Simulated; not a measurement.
# Calculated records

**Optical response of KTlSO (model structure)**

The structure is trigonal, space group R3m (No. 160). The conventional cell has a = 3.787 Å, b = 3.787 Å, c = 20.398 Å, α = 90.00°, β = 90.00°, γ = 120.00°. Tl has 3 O at 2.49 Å and 3 S at 2.67 Å nearest. K has 3 O at 2.77 Å and 3 S at 3.22 Å nearest. S has 3 Tl at 2.67 Å and 3 K at 3.22 Å nearest. Nearest to O lie 3 Tl at 2.49 Å and 3 K at 2.77 Å. Farther neighbours and most contacts between anions are not listed.

```
Tl K S O
1.0
     1.89352    1.09322    6.79949
    -1.89352    1.09322    6.79949
     0.00000   -2.18645    6.79949
Tl K S O
1 1 1 1
Direct
  0.01011 0.01011 0.01011
  0.48569 0.48569 0.48569
  0.26856 0.26856 0.26856
  0.73563 0.73563 0.73563
```

* method: DFT, PBE, plane-wave PAW, default files, scalar-relativistic, independent-particle optical response without local fields (and 2 further levels or steps)
* program: unnamed code
* settings of one run: response mesh 10×10×10, line width 0.15 eV, cutoff 420 eV, Gaussian occupations, smearing width 0.02 eV, geometry relaxed
* cost: 3 runs, 82 s in all on 4 threads of AMD EPYC 7B13 (Zen 3), shared host (the runs of this entry)
* notes: The structure was built from a prototype and need not be the compound’s stable phase. Excitons and phonon-assisted transitions are missing, and so are local fields; PBE gaps are as a rule too small, which pulls the onset down and ε∞ up, while the missing spin-orbit coupling works the other way with such heavy atoms. Distinct maxima of Im ε, read by a parabola through the highest points, lie at 2.65 eV (6.0), 3.58 eV (10), 4.88 eV (11) and 5.82 eV (4.8) for E ∥ x or y.
* gap on the path: 0.197 eV
* least direct gap on the path: 0.245 eV
* electronic dielectric constant ε∞, mean over x, y and z (by symmetry where fewer were run) (independent particles): 8.22
* absorption onset, first axis (α over 10⁴ cm⁻¹, or the direct gap if that lies higher): 0.398 eV
* main peak of Im epsilon, first axis: 4.88 eV
* centre of weight of the strongest loss peak in the window, first axis: 13.3 eV
* photocurrent from vertical transitions in a film 500 nm thick on a perfect mirror (two passes), AM1.5G, no front reflection, all carriers collected: 61.8 mA/cm²

At this level (PBE, independent particles) KTlSO has a mean ε∞ = 8.22 and n = 2.81 at 1550 nm (E ∥ x); absorption sets in near 0.4 eV, and Im ε peaks at 4.9 eV (E ∥ x). The cell grew by 8.4 % in volume.

[Logs are printed without paths, hosts, clocks, repeated set-up lines and the standing remarks that a program may print on its own settings, such as how far it seeks lower states.]

[Hosts, paths, dates, database ids (printed as entryN), source tags and the programs' standing remarks are cut or masked in the printed files.]
